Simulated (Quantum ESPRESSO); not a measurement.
# Collinear magnetic orders of GdIn3 with Quantum ESPRESSO, part 2 of 2

Wanted: the moments of GdIn3 and the energy of each order that was tried.

Quantum ESPRESSO 7.5; PBE with U = 6 eV on Gd f (atomic projectors); plane waves with SSSP 1.3 efficiency PBE potentials, no spin-orbit coupling.

So far, absolute magnetization (μB): step 2 (run 1 (ferro +)) 7.32.

**3. Run 2 (antiferro q=(0,1/2,1/2) +−)**

The cell is doubled to 8 atoms to hold this order. The wavevector q is in fractions of the reciprocal vectors of the crystal's primitive cell, as the cells of these inputs are built from it; moments change sign between cells as cos(2π q·R).

Contents of pw.in:

```
&CONTROL
  calculation = 'scf'
  prefix = 'pwscf'
  outdir = './tmp'
  pseudo_dir = './pseudo'
  disk_io = 'nowf'
/
&SYSTEM
  ibrav = 0
  celldm(1) = 8
  nat = 8
  ntyp = 3
  ecutwfc = 50
  ecutrho = 400
  nbnd = 71
  occupations = 'smearing'
  smearing = 'fd'
  degauss = 0.00367493
  nspin = 2
  starting_magnetization(1) = 0.3889
  starting_magnetization(2) = -0.3889
  starting_magnetization(3) = 0
/
&ELECTRONS
  conv_thr = 1.6d-08
  electron_maxstep = 150
  mixing_beta = 0.3
/
ATOMIC_SPECIES
Gd1   157.2500 Gd.paw.z_18.atompaw.wentzcovitch.v1.2.upf
Gd2   157.2500 Gd.paw.z_18.atompaw.wentzcovitch.v1.2.upf
In    114.8180 In.pbe-dn-rrkjus_psl.0.2.2.UPF
CELL_PARAMETERS alat
   1.0958853136559    0.0000000000000    0.0000000000000
   0.0000000000000    2.1917706273118    0.0000000000000
   0.0000000000000    1.0958853136559    1.0958853136559
ATOMIC_POSITIONS crystal
Gd1     0.0000000000    0.0000000000    0.0000000000
Gd2     0.0000000000    0.5000000000    0.0000000000
In      0.5000000000    0.7500000000    0.5000000000
In      0.5000000000    0.2500000000    0.5000000000
In      0.0000000000    0.0000000000    0.5000000000
In      0.0000000000    0.5000000000    0.5000000000
In      0.5000000000    0.2500000000    0.0000000000
In      0.5000000000    0.7500000000    0.0000000000
K_POINTS automatic
8 4 8 0 0 0
HUBBARD {atomic}
U Gd1-4f 6.0000
U Gd2-4f 6.0000
```

The run is started by

```console
$ OMP_NUM_THREADS=1 mpirun -n 8 pw.x -nk 8 -in pw.in > pw.out
```

The log of the run:

```text
[banner, memory and clock lines left out]
Program PWSCF v.7.5 starts

     file Gd.paw.z_18.atompaw.wentzcovitch.v1.2.upf: wavefunction(s)  6S 0P 5D 0D 4F 0F renormalized
     file Gd.paw.z_18.atompaw.wentzcovitch.v1.2.upf: wavefunction(s)  6S 0P 5D 0D 4F 0F renormalized
     file In.pbe-dn-rrkjus_psl.0.2.2.UPF: wavefunction(s)  5S renormalized
     Message from routine setup:
     using ibrav=0 with symmetry is DISCOURAGED, use correct ibrav instead

     bravais-lattice index     =            0
     lattice parameter (alat)  =       8.0000  a.u.
     unit-cell volume          =    1347.7064 (a.u.)^3
     number of atoms/cell      =            8
     number of atomic types    =            3
     number of electrons       =       114.00
     number of Kohn-Sham states=           71
     kinetic-energy cutoff     =      50.0000  Ry
     charge density cutoff     =     400.0000  Ry
     scf convergence threshold =      1.6E-08
     mixing beta               =       0.3000
     number of iterations used =            8  plain     mixing
     Exchange-correlation= PBE
                           (   1   4   3   4   0   0   0)
     Hubbard projectors: atomic
     Hubbard parameters of DFT+U (Dudarev formulation) in eV:
     U(Gd1-4f) =  6.0000
     U(Gd2-4f) =  6.0000

     Internal variables: lda_plus_u =T, lda_plus_u_kind = 0

     Internal variables: orbital_resolved =F, hub_pot_fix =F, apply_U = F

     celldm(1)=   8.000000  celldm(2)=   0.000000  celldm(3)=   0.000000
     celldm(4)=   0.000000  celldm(5)=   0.000000  celldm(6)=   0.000000

     crystal axes: (cart. coord. in units of alat)
               a(1) = (   1.095885   0.000000   0.000000 )
               a(2) = (   0.000000   2.191771   0.000000 )
               a(3) = (   0.000000   1.095885   1.095885 )

     reciprocal axes: (cart. coord. in units 2 pi/alat)
               b(1) = (  0.912504  0.000000  0.000000 )
               b(2) = (  0.000000  0.456252 -0.456252 )
               b(3) = (  0.000000  0.000000  0.912504 )

     PseudoPot. # 1 for Gd read from file:
     Gd.paw.z_18.atompaw.wentzcovitch.v1.2.upf
     Pseudo is Projector augmented-wave + core cor, Zval = 18.0

     PseudoPot. # 2 for Gd read from file:
     Gd.paw.z_18.atompaw.wentzcovitch.v1.2.upf
     Pseudo is Projector augmented-wave + core cor, Zval = 18.0

     PseudoPot. # 3 for In read from file:
     In.pbe-dn-rrkjus_psl.0.2.2.UPF
     Pseudo is Ultrasoft + core correction, Zval = 13.0

     atomic species   valence    mass     pseudopotential
     Gd1              18.00   157.25000     Gd( 1.00)
     Gd2              18.00   157.25000     Gd( 1.00)
     In               13.00   114.81800     In( 1.00)

     Starting magnetic structure
     atomic species   magnetization
     Gd1             0.389
     Gd2            -0.389
     In              0.000

     16 Sym. Ops., with inversion, found

   Cartesian axes

     site n.     atom                  positions (alat units)
         1        Gd1    tau(   1) = (   0.0000000   0.0000000   0.0000000  )
         2        Gd2    tau(   2) = (   0.0000000   1.0958853   0.0000000  )
         3        In     tau(   3) = (   0.5479427   2.1917706   0.5479427  )
         4        In     tau(   4) = (   0.5479427   1.0958853   0.5479427  )
         5        In     tau(   5) = (   0.0000000   0.5479427   0.5479427  )
         6        In     tau(   6) = (   0.0000000   1.6438280   0.5479427  )
         7        In     tau(   7) = (   0.5479427   0.5479427   0.0000000  )
         8        In     tau(   8) = (   0.5479427   1.6438280   0.0000000  )

     number of k points=    45  Fermi-Dirac smearing, width (Ry)=  0.0037
                       cart. coord. in units 2pi/alat
        k(    1) = (   0.0000000   0.0000000   0.0000000), wk =   0.0039062
        k(    2) = (   0.0000000   0.0000000   0.1140630), wk =   0.0156250
        k(    3) = (   0.0000000   0.0000000   0.2281261), wk =   0.0156250
        k(    4) = (   0.0000000   0.0000000   0.3421891), wk =   0.0156250
        k(    5) = (   0.0000000   0.0000000  -0.4562521), wk =   0.0039062
        [... 40 further k-points ...]

     Dense  grid:   182175 G-vectors     FFT dimensions: (  60, 120,  80)

     Smooth grid:    64423 G-vectors     FFT dimensions: (  40,  80,  60)

     Generating pointlists ...
     new r_m :   0.3196 (alat units)  2.5572 (a.u.) for type    1
     new r_m :   0.3196 (alat units)  2.5572 (a.u.) for type    2
     new r_m :   0.3196 (alat units)  2.5572 (a.u.) for type    3

     Initial potential from superposition of free atoms

     starting charge     113.9674, renormalised to     114.0000

     STARTING HUBBARD OCCUPATIONS:

     =================== HUBBARD OCCUPATIONS ===================
     ------------------------ ATOM    1 ------------------------
     Tr[ns(  1)] (up, down, total) =   7.00000  0.00000  7.00000
     Atomic magnetic moment for atom   1 =   7.00000
     [... lines left out ...]
     ------------------------ ATOM    2 ------------------------
     Tr[ns(  2)] (up, down, total) =   0.00000  7.00000  7.00000
     Atomic magnetic moment for atom   2 =  -7.00000
     [... lines left out ...]
     Number of occupied Hubbard levels =   14.0000

     Atomic wfc used for Hubbard projectors are NOT orthogonalized

     Starting wfcs are  118 randomized atomic wfcs
     Checking if some PAW data can be deallocated...

     Self-consistent Calculation

     iteration #  1     ecut=    50.00 Ry     beta= 0.30
     Davidson diagonalization with overlap
     ethr =  1.00E-02,  avg # of iterations =  2.0

     =================== HUBBARD OCCUPATIONS ===================
     ------------------------ ATOM    1 ------------------------
     Tr[ns(  1)] (up, down, total) =   7.00964  0.03377  7.04341
     Atomic magnetic moment for atom   1 =   6.97587
     [... lines left out ...]
     ------------------------ ATOM    2 ------------------------
     Tr[ns(  2)] (up, down, total) =   0.02912  7.00937  7.03849
     Atomic magnetic moment for atom   2 =  -6.98026
     [... lines left out ...]
     Number of occupied Hubbard levels =   14.0819

     Threshold (ethr) on eigenvalues was too large:
     Diagonalizing with lowered threshold

     Davidson diagonalization with overlap
     ethr =  5.37E-04,  avg # of iterations =  4.0

     total energy              =   -2237.02060398 Ry
     estimated scf accuracy    <       0.62922420 Ry

     total magnetization       =     0.01 Bohr mag/cell
     absolute magnetization    =    15.98 Bohr mag/cell

     iteration #  2     ecut=    50.00 Ry     beta= 0.30
     Davidson diagonalization with overlap
     ethr =  5.52E-04,  avg # of iterations =  2.1

     total energy              =   -2237.23067477 Ry
     estimated scf accuracy    <       0.26871805 Ry

     total magnetization       =    -0.01 Bohr mag/cell
     absolute magnetization    =    15.64 Bohr mag/cell

     [... further iterations left out ...]

     iteration # 11     ecut=    50.00 Ry     beta= 0.30
     Davidson diagonalization with overlap
     ethr =  3.73E-10,  avg # of iterations =  5.3

     total energy              =   -2237.29428312 Ry
     estimated scf accuracy    <       0.00000043 Ry

     total magnetization       =     0.00 Bohr mag/cell
     absolute magnetization    =    14.97 Bohr mag/cell

     iteration # 12     ecut=    50.00 Ry     beta= 0.30
     Davidson diagonalization with overlap
     ethr =  3.73E-10,  avg # of iterations =  5.6

     Magnetic moment per site  (integrated on atomic sphere of radius R)
     atom   1 (R=0.320)  charge= 16.0552  magn=  7.1999
     atom   2 (R=0.320)  charge= 16.0552  magn= -7.1999
     atom   3 (R=0.320)  charge= 11.8638  magn=  0.0000
     atom   4 (R=0.320)  charge= 11.8638  magn=  0.0000
     atom   5 (R=0.320)  charge= 11.8631  magn= -0.0000
     atom   6 (R=0.320)  charge= 11.8631  magn= -0.0000
     atom   7 (R=0.320)  charge= 11.8638  magn=  0.0000
     atom   8 (R=0.320)  charge= 11.8638  magn=  0.0000

     End of self-consistent calculation

     =================== HUBBARD OCCUPATIONS ===================
     ------------------------ ATOM    1 ------------------------
     Tr[ns(  1)] (up, down, total) =   7.01053  0.01845  7.02897
     Atomic magnetic moment for atom   1 =   6.99208
     [... lines left out ...]
     ------------------------ ATOM    2 ------------------------
     Tr[ns(  2)] (up, down, total) =   0.01844  7.01053  7.02897
     Atomic magnetic moment for atom   2 =  -6.99208
     [... lines left out ...]
     Number of occupied Hubbard levels =   14.0579

     [... lines left out ...]
     the Fermi energy is    12.2444 ev

!    total energy              =   -2237.29428368 Ry
     estimated scf accuracy    <       0.00000001 Ry
     smearing contrib. (-TS)   =      -0.00154004 Ry
     internal energy E=F+TS    =   -2237.29274363 Ry

     The total energy is F=E-TS. E is the sum of the following terms:
     one-electron contribution =    -427.25037488 Ry
     hartree contribution      =     313.63402091 Ry
     xc contribution           =    -333.35610208 Ry
     ewald contribution        =    -859.19831706 Ry
     Hubbard energy            =       0.00346099 Ry
     one-center paw contrib.   =    -931.12543153 Ry

     total magnetization       =     0.00 Bohr mag/cell
     absolute magnetization    =    14.96 Bohr mag/cell

     convergence has been achieved in  12 iterations
```

Wall time 16 min (8 MPI ranks of Intel Xeon at 2.50GHz (Skylake/Cascade Lake), shared host); peak memory 4.2 GiB.

Spin moment in the atom's sphere by atom:

| atom | spin moment in the atom's sphere (μB) |
| --- | --- |
| Gd1 | 7.20 |
| Gd2 | -7.20 |
| In3 | 0.00 |
| In4 | 0.00 |
| In5 | 0.00 |
| In6 | 0.00 |
| In7 | 0.00 |
| In8 | 0.00 |

This step gave:

```
smearing term TS       : 0.02095 eV
magnetization          : 0 μB
absolute magnetization : 14.96 μB
final state            : antiferromagnetic
```

**4. Start 3: no spin polarisation**

Contents of pw.in:

```
&CONTROL
  calculation = 'scf'
  prefix = 'pwscf'
  outdir = './tmp'
  pseudo_dir = './pseudo'
  disk_io = 'nowf'
/
&SYSTEM
  ibrav = 0
  celldm(1) = 8
  nat = 4
  ntyp = 2
  ecutwfc = 50
  ecutrho = 400
  nbnd = 38
  occupations = 'smearing'
  smearing = 'fd'
  degauss = 0.00367493
/
&ELECTRONS
  conv_thr = 8d-09
  electron_maxstep = 150
  mixing_beta = 0.3
/
ATOMIC_SPECIES
Gd    157.2500 Gd.paw.z_18.atompaw.wentzcovitch.v1.2.upf
In    114.8180 In.pbe-dn-rrkjus_psl.0.2.2.UPF
CELL_PARAMETERS alat
   1.0958853136559    0.0000000000000    0.0000000000000
   0.0000000000000    1.0958853136559    0.0000000000000
   0.0000000000000    0.0000000000000    1.0958853136559
ATOMIC_POSITIONS crystal
Gd      0.0000000000    0.0000000000    0.0000000000
In      0.5000000000    0.0000000000    0.5000000000
In      0.0000000000    0.5000000000    0.5000000000
In      0.5000000000    0.5000000000    0.0000000000
K_POINTS automatic
8 8 8 0 0 0
HUBBARD {atomic}
U Gd-4f 6.0000
```

The log of the run:

```text
     [... lines left out ...]
Program PWSCF v.7.5 starts
     [... lines left out ...]
     number of atoms/cell      =            4
     [... lines left out ...]
     number of electrons       =        57.00
     number of Kohn-Sham states=           38
     kinetic-energy cutoff     =      50.0000  Ry
     charge density cutoff     =     400.0000  Ry
     scf convergence threshold =      8.0E-09
     [... lines left out ...]
     48 Sym. Ops., with inversion, found
     [... lines left out ...]
     number of k points=    35  Fermi-Dirac smearing, width (Ry)=  0.0037
     [... lines left out ...]
     iteration # 63     ecut=    50.00 Ry     beta= 0.30
     [... lines left out ...]
     Tr[ns(  1)] =   7.32240
     [... lines left out ...]
     the Fermi energy is    12.1383 ev
!    total energy              =   -1117.84055468 Ry
     estimated scf accuracy    <          2.9E-09 Ry
     smearing contrib. (-TS)   =      -0.01036065 Ry
     [... lines left out ...]
     convergence has been achieved in  63 iterations
```

Wall time 6.3 min (8 MPI ranks); peak memory 1.9 GiB; 44 min of CPU time.

Numbers from this step:

- smearing term TS: 0.1410 eV
- final state: non-magnetic (no spin polarisation)

**5. Energies of the orders**

An order is kept where moments of 0.15 μB or more survive with the typed signs; meshes match where a doubled cell samples the same k points as the first cell.

Orders:

```csv
start,final state,typed order kept,energy over the lowest (meV a seeded atom),largest site moment (μB),net moment (μB a cell of the first run),mesh matched,CPU time (s)
ferro +,ferromagnetic,yes,19.82,7.137,7.165,yes,1376
"antiferro q=(0,1/2,1/2) +-",antiferromagnetic,yes,0,7.2,0,yes,6585
no spin polarisation,non-magnetic,-,10974,0,0,yes,2646
```

**6. Occupations of the corrected shells in the lowest state**

Occupations of the Hubbard shells:

```csv
block,type,shell,spin,electrons,occupation numbers
1,Gd1,4f,up,7.011,1.001 1.001 1.001 1.002 1.002 1.002 1.002
1,Gd1,4f,down,0.0184,0.002 0.002 0.002 0.002 0.003 0.003 0.003
2,Gd2,4f,up,0.0184,0.002 0.002 0.002 0.002 0.003 0.003 0.003
2,Gd2,4f,down,7.011,1.001 1.001 1.001 1.002 1.002 1.002 1.002
```

**7. Outcome**

```json
{
 "lowest state found": "antiferromagnetic (from antiferro q=(0,1/2,1/2) +-)",
 "largest site moment": "7.20 μB",
 "next state with moments": "ferromagnetic, 19.8 meV a seeded atom higher",
 "state without moments (under the same U)": "10974 meV a seeded atom higher"
}
```

Under a U the spinless run pays the Hubbard penalty of a partly filled shell, so its energy overstates what forming the moments gains. This is the lowest of 3 collinear or spinless starts, no proof of the ground state. The 4f shell is half filled, so the spin-only picture is fair.

[Logs and program files are shortened in this print: banners, set-up blocks, solver, clock and traceback lines can be left out without a mark of their own.]

[Logs are printed without paths, hosts, clocks, repeated set-up lines and the standing remarks that a program may print on its own settings, such as how far it seeks lower states.]

[Hosts, paths, dates, database ids (printed as entryN), source tags and the programs' standing remarks are cut or masked in the printed files.]

[Where a cell is said to come from a database of computed structures, the database is the Materials Project.]
